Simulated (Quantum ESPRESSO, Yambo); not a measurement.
# Excitons of GeS (Pnma): kernels and approximations, part 4 of 4

Aim: follow the lowest exciton of GeS (Pnma) as the mesh is refined.

Quantum ESPRESSO 7.5 and Yambo 5.3.0; PBE and many-body steps on it, plane waves. Known limits of the many-body steps: not at the basis limit; no spin-orbit coupling; coarse k mesh; bindings not settled in the k mesh.

So far. Step 16 (Triplet (no exchange term)): The lowest triplet lies at 1.487 eV; without spin-orbit coupling triplets are dark, so no spectrum is read. Step 17 (Empty states on the mesh, 4×8×6 mesh, 94 bands): On this mesh the gap is 1.130 eV.

### Step 19. k mesh (4×8×6)

This step: Bethe-Salpeter equation on PBE with a scissors shift, plane waves, norm-conserving pseudopotentials.

bse12.in reads:

```
optics
bss
bse
em1s
dipoles
rim_cut
RandQpts= 1000000
RandGvec= 1 RL
Chimod= "HARTREE"
BSKmod= "SEX"
BSEmod= "resonant"
BSSmod= "d"
BSENGexx= 20 Ry
BSENGBlk= 4 Ry
% BSEQptR
 1 | 1 |
%
% BSEBands
 53 | 60 |
%
% BEnRange
 0 | 4 | eV
%
% BDmRange
 0.1 | 0.1 | eV
%
BEnSteps= 81
% BLongDir
 1 | 0 | 0 |
%
% BndsRnXs
 37 | 94 |
%
NGsBlkXs= 4 Ry
% LongDrXs
 1 | 1 | 1 |
%
% KfnQP_E
 0.481 | 1.0 | 1.0 |
%
WRbsWF
FFTGvecs= 52 Ry
```

On the command line:

```sh
$ OMP_NUM_THREADS=2 mpirun -n 4 yambo -F bse12.in -J bse12 -C bse12 > bse12.log
```

The program printed:

```text
 Yambo, version 5.3.0

 [02] CORE Variables Setup
 =========================

  [... cell, symmetries and grids as in the set-up ...]

  [02.05] Energies & Occupations
  ==============================

  [X] === General ===
  [X] Electronic Temperature                        :  0.000000  0.000000 [eV K]
  [X] Bosonic    Temperature                        :  0.000000  0.000000 [eV K]
  [X] Finite Temperature mode                       : no
  [X] El. density                                   :  0.68176E+24 [cm-3]
[...]
[08.01.04] Independent Particles properties @q1
   ===============================================

   ==========================================================

   [BSE] Exchange components :  1679
   [BSE] Correlation components :   153   619

    [08.01.05.01] Screened interaction header I/O
    =============================================

    [08.01.05.02] Main kernel loop
    ==============================

    [08.01.05.03] Wave-Function Phases
    ==================================

    [BSE] WF phases found       :  96.50000 [o/o]

   [08.01.06] BSE solver(s) @q1
   ============================

   [08.01.07] Diago Solver @q1
   ===========================

 [11] Game Over & Game summary
```

This step gave:

| Item | Value |
| --- | --- |
| transitions in the window | 3072 |
| direct gap of the transition levels | 1.611 eV |
| lowest state | 1.523 eV |
| first strong exciton (over a fiftieth of the strongest listed) | 2.068 eV |
| binding of the lowest state below the direct gap | 0.08842 eV |
| Coulomb term of one mesh cell | 0.1032 eV |

The binding is 0.86 times the screened Coulomb term of one mesh cell (0.10 eV), so it is not shown settled.

The lowest state lies at 1.523 eV, 0.088 eV under the direct gap.

Field along x; broadening 0.1 eV; transition window only. Limits: finite bands, cutoff and mesh; no spin-orbit coupling; exciton not shown settled in the k mesh. ε₂ against photon energy; read off at these points:

| photon energy (eV) | BSE | no electron-hole interaction |
| --- | --- | --- |
| 0.00 | 0.139 | 0.118 |
| 0.15 | 0.156 | 0.131 |
| 0.30 | 0.177 | 0.147 |
| 0.40 | 0.193 | 0.159 |
| 0.55 | 0.223 | 0.181 |
| 0.70 | 0.260 | 0.208 |
| 0.85 | 0.308 | 0.242 |
| 0.95 | 0.349 | 0.270 |
| 1.10 | 0.428 | 0.323 |
| 1.25 | 0.544 | 0.396 |
| 1.40 | 0.721 | 0.501 |
| 1.50 | 0.901 | 0.601 |
| 1.65 | 1.37 | 0.831 |
| 1.80 | 2.45 | 1.27 |
| 1.95 | 6.29 | 2.36 |
| 2.05 | 13.7 | 4.41 |
| 2.10 | 15.6 | 6.52 |
| 2.20 | 14.1 | 11.5 |
| 2.35 | 14.4 | 13.1 |
| 2.50 | 16.6 | 12.0 |
| 2.55 | 18.9 | 11.9 |
| 2.60 | 18.6 | 13.6 |
| 2.75 | 13.0 | 14.4 |
| 2.90 | 15.1 | 10.6 |
| 3.00 | 17.3 | 13.0 |
| 3.05 | 17.0 | 14.7 |
| 3.15 | 15.5 | 15.8 |
| 3.30 | 10.1 | 14.0 |
| 3.45 | 9.92 | 10.6 |
| 3.60 | 10.8 | 10.8 |
| 3.70 | 11.8 | 11.4 |
| 3.85 | 9.21 | 12.6 |
| 4.00 | 10.5 | 9.96 |

### Step 20. Triplet (no exchange term)

bse13.in, as its differences from bse12.in of step 19:

```diff
@@ -12,3 +12,3 @@
 BSSmod= "d"
-BSENGexx= 20 Ry
+BSENGexx= 1 RL
 BSENGBlk= 4 Ry
```

On the command line:

```sh
$ OMP_NUM_THREADS=2 mpirun -n 4 yambo -F bse13.in -J bse13,bse12_W -C bse13 > bse13.log
```

The program printed:

```text
 Yambo, version 5.3.0

 [02] CORE Variables Setup
 =========================

  [... cell, symmetries and grids as in the set-up ...]

  [02.05] Energies & Occupations
  ==============================

  [X] === General ===
  [X] Electronic Temperature                        :  0.000000  0.000000 [eV K]
  [X] Bosonic    Temperature                        :  0.000000  0.000000 [eV K]
  [X] Finite Temperature mode                       : no
  [X] El. density                                   :  0.68176E+24 [cm-3]
[...]
[06] Dipoles
 ============

  [06.01] Setup: observables and procedures
  =========================================

  [WARNING] [r,Vnl^pseudo] included in position and velocity dipoles.

  [WARNING] In case H contains other non local terms, these are neglected

 [07] Static Dielectric Matrix
 =============================

    [08.01.05.02] Main kernel loop
    ==============================

    [08.01.05.03] Wave-Function Phases
    ==================================

    [BSE] WF phases found       :  96.50000 [o/o]

   [08.01.06] BSE solver(s) @q1
   ============================

   [08.01.07] Diago Solver @q1
   ===========================

 [11] Game Over & Game summary
```

The lowest triplet lies at 1.519 eV; without spin-orbit coupling triplets are dark, so no spectrum is read.

### Step 21. Empty states on the mesh, 4×8×8 mesh, 94 bands

This step: Quantum ESPRESSO 7.5; DFT, PBE, plane waves, norm-conserving pseudopotentials.

pw.in reads:

```
&control
  calculation = 'nscf'
  prefix = 'x'
  outdir = 'o'
  pseudo_dir = 'pseudo'
/
&system
  ibrav = 0
  nat = 8
  ntyp = 2
  ecutwfc = 116.0
  nbnd = 94
  force_symmorphic = .true.
/
&electrons
  conv_thr = 1e-9
  electron_maxstep = 80
  diago_full_acc = .true.
  diago_thr_init = 5e-6
/
ATOMIC_SPECIES
  Ge 72.63 Ge.upf
  S 32.06 S.upf
CELL_PARAMETERS angstrom
  10.4810000000 0.0000000000 0.0000000000
  0.0000000000 3.6460000000 0.0000000000
  0.0000000000 0.0000000000 4.2990000000
ATOMIC_POSITIONS crystal
  Ge 0.1221000000 0.2500000000 0.1277000000
  Ge 0.3779000000 0.7500000000 0.6277000000
  Ge 0.6221000000 0.2500000000 0.3723000000
  Ge 0.8779000000 0.7500000000 0.8723000000
  S 0.8495000000 0.2500000000 0.5023000000
  S 0.6505000000 0.7500000000 0.0023000000
  S 0.3495000000 0.2500000000 0.9977000000
  S 0.1505000000 0.7500000000 0.4977000000
K_POINTS automatic
  4 8 8 0 0 0
```

On the command line:

```sh
$ OMP_NUM_THREADS=1 mpirun -n 8 pw.x -nk 4 -in pw.in > pw.out
```

The program printed:

```text
[banner, memory and clock lines left out]
Program PWSCF v.7.5 starts

     Atomic positions and unit cell read from directory:
     o/x.save/

     Message from routine setup:
     using ibrav=0 with symmetry is DISCOURAGED, use correct ibrav instead

     bravais-lattice index     =            0
     lattice parameter (alat)  =      19.8062  a.u.
     unit-cell volume          =    1108.6218 (a.u.)^3
     number of atoms/cell      =            8
     number of atomic types    =            2
     number of electrons       =       112.00
[...]
8        S      tau(   8) = (   0.1505000   0.2609007   0.2041420  )

     number of k points=   132

     Number of k-points >= 100: set verbosity='high' to print them.

     Dense  grid:   187171 G-vectors     FFT dimensions: ( 135,  48,  60)

     The potential is recalculated from file :
     o/x.save/charge-density

     Starting wfcs are   68 randomized atomic wfcs +   26 random wfcs

     Band Structure Calculation

     End of band structure calculation

     Number of k-points >= 100: set verbosity='high' to print the bands.

     highest occupied, lowest unoccupied level (ev):     8.5386    9.6690

     XML data file, pseudopotentials, collected wavefunctions
```

Elapsed: 3.8 min, on 8 MPI ranks; peak memory 1.5 GiB.

Numbers from this step:

- gap: 1.130 eV
- k of the valence top: 0, 0, 0
- k of the conduction bottom: 0, 0, 0
- least direct gap: 1.130 eV
- k points computed: 132
- lowest point of the top converged band, above the valence top: 15.09 eV

On this mesh the gap is 1.130 eV.

### Step 22. Conversion and set-up

This step: Yambo 5.3.0; conversion and set-up on PBE, plane waves, norm-conserving pseudopotentials.

On the command line:

```sh
$ (cd o/x.save; p2y > p2y.log; mv SAVE ../..); yambo > setup.log
```

The program printed:

```text
 Yambo, version 5.3.0

 [02] CORE Variables Setup
 =========================

  [02.01] Unit cells
  ==================

  Cell kind             :  Unknown
  Atoms in the cell     :  Ge  S
  number of Ge atoms    :   4
  number of S  atoms    :   4

  List of atomic masses
  Mass of Ge    :  72.63000
  Mass of S     :  32.06000

  List of atomic coordinates    : [cc]
  Ge1       :  2.418339  1.722485  1.037426  order 1
  Ge2       :  7.484770  5.167456  5.099392  order 2
  Ge3       :  12.32145   1.72249   3.02454  order 3
  Ge4       :  17.38788   5.16746   7.08651  order 4
[...]
BZ  Q-points                                      :  256

 K/Q-points units:
 rlu = crystal or reduced units; cc = cartesian coordinates; iku = interal k-units

 Q [  1]        [rlu]:  0.000000  0.000000  0.000000
 Q [  2]        [rlu]:  0.000000  0.000000  0.125000
 Q [  3]        [rlu]:  0.000000  0.000000  0.250000
[...]
[... 38 further rows ...]
 Q [ 49]        [rlu]:  0.250000 -0.500000  0.375000
 Q [ 50]        [rlu]:  0.250000 -0.500000 -0.500000

 Remaining 82 points informations can be written running with -fatlog

  [03.01] X indexes
  =================

   [03.01.01] Sigma indexes
   ========================

 [06] Game Over & Game summary
```

### Step 23. k mesh (4×8×8)

This step: Bethe-Salpeter equation on PBE with a scissors shift, plane waves, norm-conserving pseudopotentials.

bse15.in, as its differences from bse13.in of step 20:

```diff
@@ -12,3 +12,3 @@
 BSSmod= "d"
-BSENGexx= 1 RL
+BSENGexx= 20 Ry
 BSENGBlk= 4 Ry
@@ -18,3 +18,3 @@
 % BSEBands
- 53 | 60 |
+ 54 | 60 |
 %
```

On the command line:

```sh
$ OMP_NUM_THREADS=2 mpirun -n 4 yambo -F bse15.in -J bse15 -C bse15 > bse15.log
```

The program printed:

```text
 Yambo, version 5.3.0

 [02] CORE Variables Setup
 =========================

  [... cell, symmetries and grids as in the set-up ...]

  [02.05] Energies & Occupations
  ==============================

  [X] === General ===
  [X] Electronic Temperature                        :  0.000000  0.000000 [eV K]
  [X] Bosonic    Temperature                        :  0.000000  0.000000 [eV K]
  [X] Finite Temperature mode                       : no
  [X] El. density                                   :  0.68176E+24 [cm-3]
[...]
[08.01.04] Independent Particles properties @q1
   ===============================================

   ==========================================================

   [BSE] Exchange components :  1679
   [BSE] Correlation components :   153   619

    [08.01.05.01] Screened interaction header I/O
    =============================================

    [08.01.05.02] Main kernel loop
    ==============================

    [08.01.05.03] Wave-Function Phases
    ==================================

    [BSE] WF phases found       :  97.34848 [o/o]

   [08.01.06] BSE solver(s) @q1
   ============================

   [08.01.07] Diago Solver @q1
   ===========================

 [11] Game Over & Game summary
```

This step gave:

* transitions in the window: 3072
* direct gap of the transition levels: 1.611 eV
* lowest state: 1.529 eV
* first strong exciton (over a fiftieth of the strongest listed): 2.012 eV
* binding of the lowest state below the direct gap: 0.08240 eV
* Coulomb term of one mesh cell: 0.09322 eV

The binding is 0.88 times the screened Coulomb term of one mesh cell (0.09 eV), so it is not shown settled.

The lowest state lies at 1.529 eV, 0.082 eV under the direct gap.

The window of bands is narrower than in the first exciton run, so this row is not like for like with it.

The program warns that the window of bands cuts a degenerate level, which breaks the symmetry of states and spectrum.

### Step 24. Triplet (no exchange term)

bse16.in, as its differences from bse15.in of step 23:

```diff
@@ -12,3 +12,3 @@
 BSSmod= "d"
-BSENGexx= 20 Ry
+BSENGexx= 1 RL
 BSENGBlk= 4 Ry
```

On the command line:

```sh
$ OMP_NUM_THREADS=2 mpirun -n 4 yambo -F bse16.in -J bse16,bse15_W -C bse16 > bse16.log
```

The program printed:

```text
 Yambo, version 5.3.0

 [02] CORE Variables Setup
 =========================

  [... cell, symmetries and grids as in the set-up ...]

  [02.05] Energies & Occupations
  ==============================

  [X] === General ===
  [X] Electronic Temperature                        :  0.000000  0.000000 [eV K]
  [X] Bosonic    Temperature                        :  0.000000  0.000000 [eV K]
  [X] Finite Temperature mode                       : no
  [X] El. density                                   :  0.68176E+24 [cm-3]
[...]
[06] Dipoles
 ============

  [06.01] Setup: observables and procedures
  =========================================

  [WARNING] [r,Vnl^pseudo] included in position and velocity dipoles.

  [WARNING] In case H contains other non local terms, these are neglected

 [07] Static Dielectric Matrix
 =============================

    [08.01.05.02] Main kernel loop
    ==============================

    [08.01.05.03] Wave-Function Phases
    ==================================

    [BSE] WF phases found       :  97.34848 [o/o]

   [08.01.06] BSE solver(s) @q1
   ============================

   [08.01.07] Diago Solver @q1
   ===========================

 [11] Game Over & Game summary
```

The lowest triplet lies at 1.525 eV; without spin-orbit coupling triplets are dark, so no spectrum is read.

The program warns that the window of bands cuts a degenerate level, which breaks the symmetry of states and spectrum.

### Step 25. Spectrum in a wider window

bse17.in reads:

```
optics
bss
bse
em1s
dipoles
rim_cut
RandQpts= 1000000
RandGvec= 1 RL
Chimod= "HARTREE"
BSKmod= "SEX"
BSEmod= "resonant"
BSSmod= "h"
BSENGexx= 20 Ry
BSENGBlk= 4 Ry
% BSEQptR
 1 | 1 |
%
% BSEBands
 49 | 64 |
%
% BEnRange
 0 | 7 | eV
%
% BDmRange
 0.1 | 0.1 | eV
%
BEnSteps= 141
% BLongDir
 1 | 0 | 0 |
%
% BndsRnXs
 37 | 94 |
%
NGsBlkXs= 4 Ry
% LongDrXs
 1 | 1 | 1 |
%
% KfnQP_E
 0.481 | 1.0 | 1.0 |
%
BSHayTrs= -0.02
FFTGvecs= 52 Ry
```

On the command line:

```sh
$ OMP_NUM_THREADS=2 mpirun -n 4 yambo -F bse17.in -J bse17,bse15_W -C bse17 > bse17.log
```

The program printed:

```text
 Yambo, version 5.3.0

 [02] CORE Variables Setup
 =========================

  [... cell, symmetries and grids as in the set-up ...]

  [02.05] Energies & Occupations
  ==============================

  [X] === General ===
  [X] Electronic Temperature                        :  0.000000  0.000000 [eV K]
  [X] Bosonic    Temperature                        :  0.000000  0.000000 [eV K]
  [X] Finite Temperature mode                       : no
  [X] El. density                                   :  0.68176E+24 [cm-3]
[...]
============================

   [08.01.07] Haydock Solver in the optics basis @q1 using the hermitian scheme
   ============================================================================

   Accuracy (requested)      : -0.020000 [o/o]

   [WARNING] [EPS_extend] Possible inaccuracy in the EPS prolungation

   [WARNING] [EPS_extend] Possible inaccuracy in the EPS prolungation

   [WARNING] [EPS_extend] Possible inaccuracy in the EPS prolungation

[...]
[WARNING] [EPS_extend] Possible inaccuracy in the EPS prolungation

   [WARNING] [EPS_extend] Possible inaccuracy in the EPS prolungation
   Iterations                :  106

 [11] Game Over & Game summary
```

This step gave:

```
transitions in the window           : 16384
direct gap of the transition levels : 1.611 eV
```

### Step 26. The runs together

| run | mesh | transitions | broadening (eV) | direct gap (eV) | lowest state (eV) | binding (eV) | mesh cell's term (eV) | tallest peak (eV) | height |
| --- | --- | --- | --- | --- | --- | --- | --- | --- | --- |
| excitons | 1×4×4 | 256 | 0.1 | 1.611 | 1.471 | 0.141 | 0.183 | 2.25 | 68.2 |
| triplet (no exchange term) | 1×4×4 | 256 | 0.1 | 1.611 | 1.437 | 0.175 | 0.183 | - | - |
| k mesh (2×4×4) | 2×4×4 | 512 | 0.1 | 1.611 | 1.465 | 0.147 | 0.180 | 2.25 | 35.8 |
| triplet (no exchange term) | 2×4×4 | 512 | 0.1 | 1.611 | 1.450 | 0.162 | 0.180 | - | - |
| k mesh (2×6×6) | 2×6×6 | 1152 | 0.1 | 1.611 | 1.497 | 0.114 | 0.132 | 2.20 | 32.8 |
| triplet (no exchange term) | 2×6×6 | 1152 | 0.1 | 1.611 | 1.487 | 0.124 | 0.132 | - | - |
| k mesh (4×8×6) | 4×8×6 | 3072 | 0.1 | 1.611 | 1.523 | 0.088 | 0.103 | 2.55 | 18.9 |
| triplet (no exchange term) | 4×8×6 | 3072 | 0.1 | 1.611 | 1.519 | 0.093 | 0.103 | - | - |
| k mesh (4×8×8) | 4×8×8 | 3072 | 0.1 | 1.611 | 1.529 | 0.082 | 0.093 | 2.60 | 18.0 |
| triplet (no exchange term) | 4×8×8 | 3072 | 0.1 | 1.611 | 1.525 | 0.086 | 0.093 | - | - |
| spectrum in a wider window | 4×8×8 | 16384 | 0.1 | 1.611 | - | - | - | 2.60 | 21.1 |

### Step 27. Outcome

* excitons: lowest state 1.471 eV (not settled in the k mesh)
* triplet (no exchange term): lowest state 1.437 eV (not settled in the k mesh)
* k mesh (2×4×4): lowest state 1.465 eV (not settled in the k mesh)
* triplet (no exchange term): lowest state 1.450 eV (not settled in the k mesh)
* k mesh (2×6×6): lowest state 1.497 eV (not settled in the k mesh)
* triplet (no exchange term): lowest state 1.487 eV (not settled in the k mesh)
* k mesh (4×8×6): lowest state 1.523 eV (not settled in the k mesh)
* triplet (no exchange term): lowest state 1.519 eV (not settled in the k mesh)
* k mesh (4×8×8): lowest state 1.529 eV (not settled in the k mesh)
* triplet (no exchange term): lowest state 1.525 eV (not settled in the k mesh)

What this shows: On the 1×4×4 mesh the lowest exciton lies at 1.471 eV, 0.141 eV below the direct gap; one cell of the mesh carries a screened Coulomb term of 0.18 eV by a cubic estimate, rough for this lattice, so this binding is not shown settled. That state is dark or weak; the first strong one lies at 1.952 eV. Bindings below are those of the lowest state. Triplet (no exchange term), against «excitons (1×4×4)»: the lowest state moves by −0.034 eV (keys changed: BSENGexx). Triplets are dark. k mesh (2×4×4), against «excitons (1×4×4)»: the lowest state stays within 0.01 eV. Triplet (no exchange term), against «k mesh (2×4×4)»: the lowest state moves by −0.015 eV (keys changed: BSENGexx). Triplets are dark. k mesh (2×6×6), against «k mesh (2×4×4)»: the lowest state moves by +0.032 eV. Triplet (no exchange term), against «k mesh (2×6×6)»: the lowest state moves by −0.010 eV (keys changed: BSENGexx). Triplets are dark. k mesh (4×8×6), against «k mesh (2×6×6)»: the lowest state moves by +0.026 eV. Triplet (no exchange term), against «k mesh (4×8×6)»: the lowest state stays within 0.01 eV (keys changed: BSENGexx). Triplets are dark. k mesh (4×8×8), against «k mesh (4×8×6)»: the lowest state moves by +0.006 eV (keys changed: BSEBands, the mesh and the band window). Triplet (no exchange term), against «k mesh (4×8×8)»: the lowest state stays within 0.01 eV (keys changed: BSENGexx). Triplets are dark. A rigid shift treats all transitions alike. In the G0W0 table the openings from the upper filled bands to the empty bands at the same k run from +0.45 to +0.60 eV (median +0.53), where the shift is +0.48 eV, so peaks stand off by such differences. Lines within a few meV of each other can be one level split by numerical noise, or distinct levels. Screening is static and electronic alone, and only transitions inside the band window count. The 1×4×4 mesh is coarse for this cell, which bears on the long-range parts of exchange and screening. The many-body steps are scalar-relativistic: spin-orbit coupling is not in them.

[Paths, hosts, dates, memory and timing lines, banners, echoed tables and standing remarks are left out of the program output.]

[Logs are printed without paths, hosts, clocks, repeated set-up lines and the standing remarks that a program may print on its own settings, such as how far it seeks lower states.]

[Runs of the session that timed out or met a known fault of the program may be left out.]

[Hosts, paths, dates, database ids (printed as entryN), source tags and the programs' standing remarks are cut or masked in the printed files.]
